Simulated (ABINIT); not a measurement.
# Refractive index and group index of zinc-blende AlN from a single-oscillator fit

A designer of a waveguide or a frequency converter needs the refractive index between and beyond the photon energies at which it is known, and also its slope, which sets the speed of a pulse. For zinc-blende AlN, the metastable cubic form of the nitride, we ask whether two values of a computed index, taken well below the absorption edge, fix a formula that holds closer to the edge. The crystal is cubic, so one index serves all directions.

## From the absorption spectrum to one oscillator

Below the edge $\varepsilon_2=0$, so $n^2=\varepsilon_1$, and the Kramers–Kronig relation reads

$$n^2(E)-1=\frac{2}{\pi}\int\frac{E'\,\varepsilon_2(E')}{E'^2-E^2}\,dE'.$$

The integral runs over electronic transitions only. The lattice polarisation, which lowers the index towards the infrared, is left out.

The one drastic approximation is to gather all the absorption into a single line, $\varepsilon_2(E')=\tfrac{\pi}{2}E_d\,\delta(E'-E_0)$. This gives the form of Wemple and DiDomenico,

$$n^2-1=\frac{E_dE_0}{E_0^2-E^2},\qquad y\equiv\frac{1}{n^2-1}=\frac{E_0}{E_d}-\frac{E^2}{E_0E_d}.$$

A plot of $y$ against $E^2$ is then a straight line with intercept $y_0=E_0/E_d$ and slope $-s$, where $s=1/(E_0E_d)$.

To see what $E_0$ means, we expand the exact integral in $E^2$. With $M_r=\frac{2}{\pi}\int E'^r\varepsilon_2\,dE'$,

$$n^2-1=M_{-1}+M_{-3}E^2+\dots,\qquad E_0^2=\frac{M_{-1}}{M_{-3}}.$$

The second relation follows by matching the first two terms. It holds for a fit in the limit of low energy; a fit at finite energies comes near it.

The exact curve also tells us the sign of the error. Write $f(x)=n^2-1$ with $x=E^2$. Because $\varepsilon_2\ge0$, the Cauchy–Schwarz inequality applied to the integral gives $ff''\ge2f'^2$, which makes $1/f$ bend downwards. A straight line through two of its points therefore lies too high outside the interval between them, and the fitted index there is too low, on both sides.

For the group index we differentiate $n^2-1=1/(y_0-sE^2)$:

$$n_g=n+E\frac{dn}{dE}=n+\frac{(n^2-1)^2sE^2}{n}.$$

## The numbers for AlN

The starting structure was taken from the Materials Project. The optical data are computed with the PBE functional, for independent particles and without local fields.

| quantity | symbol | value | unit | origin |
| --- | --- | --- | --- | --- |
| origin of the cell | $\text{cell}$ | relaxed in a database (semilocal DFT) | – | structure |
| k-point mesh of the calculation | $\mathbf{k}$ | 14×14×14 | – | setting of the run |
| Lorentzian broadening of the spectrum | $\eta$ | 0.05 | eV | setting of the run |
| least direct gap | $E_g^{dir}$ | 4.192 | eV | computed [1] |
| first photon energy | $E_a$ | 1.045 | eV | chosen condition |
| ε₁ there | $\varepsilon_a$ | 4.7202 | – | computed [2] |
| second photon energy | $E_b$ | 2.09 | eV | chosen condition |
| ε₁ there | $\varepsilon_b$ | 4.9256 | – | computed [2] |
| photon energy of the prediction | $E_c$ | 3.135 | eV | chosen condition |
| least gap (indirect), without dipole strength at fixed ions | $E_g^{ind}$ | 3.324 | eV | computed [1] |

[1] Computed: ABINIT 10.8.3, DFT, PBE, plane waves with norm-conserving potentials (PseudoDojo), scalar-relativistic, ground state, bands on a dense mesh and velocity matrix elements.

[2] Computed: ABINIT 10.8.3, DFT, PBE, plane waves with norm-conserving potentials (PseudoDojo), scalar-relativistic, independent-particle linear optical response without local fields.

Constants: $hc$ = 1239.8 eV nm.

The two values of $\varepsilon_1$ give

$$y_a=\frac{1}{4.7202-1}=0.26880,\qquad y_b=\frac{1}{4.9256-1}=0.25474.$$

Their difference over the difference of the squared energies is

$$s=\frac{0.26880-0.25474}{(2.090^2-1.045^2)\ \text{eV}^2}=\frac{0.01406}{3.276\ \text{eV}^2}=0.004292\ \text{eV}^{-2}.$$

The subtraction costs a digit, and $E_0$ is good to about three figures. The intercept is

$$y_0=0.26880+0.004292\times1.045^2=0.27349.$$

The oscillator follows:

$$E_0=\sqrt{\frac{y_0}{s}}=\sqrt{\frac{0.27349}{0.004292\ \text{eV}^{-2}}}=7.98\ \text{eV},$$

$$E_d=\frac{1}{\sqrt{y_0s}}=\frac{1}{\sqrt{0.27349\times0.004292\ \text{eV}^{-2}}}=29.2\ \text{eV}.$$

At zero photon energy,

$$n^2(0)=1+\frac{1}{0.27349}=4.656.$$

The test energy $E_c=3.135$ eV corresponds to

$$\lambda_c=\frac{1239.8\ \text{eV nm}}{3.135\ \text{eV}}=395.5\ \text{nm}.$$

There $sE_c^2=0.004292\times3.135^2=0.04218$, and

$$n_c=\sqrt{1+\frac{1}{0.27349-0.04218}}=\sqrt{1+\frac{1}{0.2313}}=2.307.$$

The group index at the same energy is

$$n_g=2.307+\frac{(2.307^2-1)^2\times0.004292\times3.135^2}{2.307}=2.649.$$

Finally, the oscillator lies far above the least direct gap:

$$\frac{E_0}{E_g^{\text{dir}}}=\frac{7.98}{4.192}=1.90.$$

| step | symbol | value | unit |
| --- | --- | --- | --- |
| 1/(n² − 1) at the first energy | $y_a$ | 0.26880 | – |
| the same at the second energy | $y_b$ | 0.25474 | – |
| minus the slope against E² | $s$ | 0.004292 | 1/eV² |
| intercept | $y_0$ | 0.27349 | – |
| oscillator energy | $E_0$ | 7.98 | eV |
| dispersion energy | $E_d$ | 29.2 | eV |
| static limit of n² | $n^2(0)$ | 4.656 | – |
| predicted index | $n_c$ | 2.307 | – |
| wavelength of the prediction | $\lambda_c$ | 395.5 | nm |
| group index | $n_g$ | 2.649 | – |
| oscillator energy over the least direct gap | $E_0/E_g^{dir}$ | 1.90 | – |

## Against the full spectrum

The references come from the same computed spectrum as the two inputs, so the comparison tests the shape of the single oscillator and nothing else. The reference group index is a centred difference of the computed index curve.

| quantity | this estimate | held against | unit | estimate less reference |
| --- | --- | --- | --- | --- |
| index at the third energy, against the root of the computed ε₁ | 2.307 | 2.315 (a) | – | −0.0080 (−0.3 %) |
| group index, against a centred difference of the computed index curve | 2.649 | 2.714 (a) | – | −0.065 (−2.4 %) |
| static limit, against the computed ε∞ (independent particles) | 4.656 | 4.659 (a) | – | −0.0030 (−0.1 %) |
| oscillator energy, beside the highest peak of the computed ε₂ (a related, not identical, quantity) | 7.98 | 8.030 (a) | eV | −0.050 (−0.6 %) |

(a) Full calculation, as in [2].

The index, the group index and the static limit all come out low, as the inequality demands. The sizes also fit together. The three photon energies stand as 1:2:3. If the departure of $y$ from the line is taken as a parabola in $E^2$, it varies as $(E^2-E_a^2)(E^2-E_b^2)$, which is ten times smaller at zero energy than at $E_c$. To pass from $y$ to $n^2$ we multiply by $(n^2-1)^2$, roughly 13 at zero and 19 at $E_c$. The index miss of 0.008 is about 0.04 in $n^2$, so the static miss should be about 0.003, as found. One curvature accounts for both.

The group index shows the weakness more clearly. Its dispersive part, $n_g-n$, follows from the table by subtraction: about 0.34 in the fit and about 0.40 in the full calculation, a shortfall of about one seventh. The large term $n$ hides most of this in the percentage for $n_g$.

## What this says of AlN

The oscillator with $E_0=7.98$ eV and $E_d=29.2$ eV serves well for the index up to 3.135 eV, about 1.06 eV below the direct gap. For pulse delay or dispersion design, the missing seventh of the dispersive part already matters there, and the shortfall grows towards the edge.

The reason lies in where AlN absorbs. The least gap is indirect and carries no dipole strength with the ions fixed. The direct edge involves a light conduction band with few states, so its absorption starts weakly, and most of the strength lies much higher. The low-energy index mainly senses that distant strength, which is why one oscillator suffices. The weak transitions near the edge count more as $E$ approaches them, and they supply the missing slope. The closeness of $E_0$ to the highest peak of $\varepsilon_2$ agrees with this picture, but it is no precise test: $E_0$ is an average over a broad spectrum and shifts with the energies chosen for the fit.

For a real crystal the wavelength scale needs care. PBE usually puts the gaps of semiconductors and insulators too low. With the true edge further away, the dispersion at 395.5 nm should be weaker than computed, and the single oscillator should do better there. Excitons, absent from this calculation, move some strength back towards the edge and undo part of that gain.

Wall times in the study that this comes from, which may hold more runs than are used here (ABINIT, PBE, AlN, 2 atoms, k-mesh 14×14×14, cutoff 90 Ry), on shared hosts:

| run | hardware | wall time |
| --- | --- | --- |
| SCF | 4 MPI ranks of Intel Xeon Platinum 8488C (Sapphire Rapids) | 24 s |
| optical spectrum | 4 threads of Intel Xeon Platinum 8488C (Sapphire Rapids) | 0.79 s |

Each time is that of one step. Some steps read the files of earlier runs, which need not all be listed here.
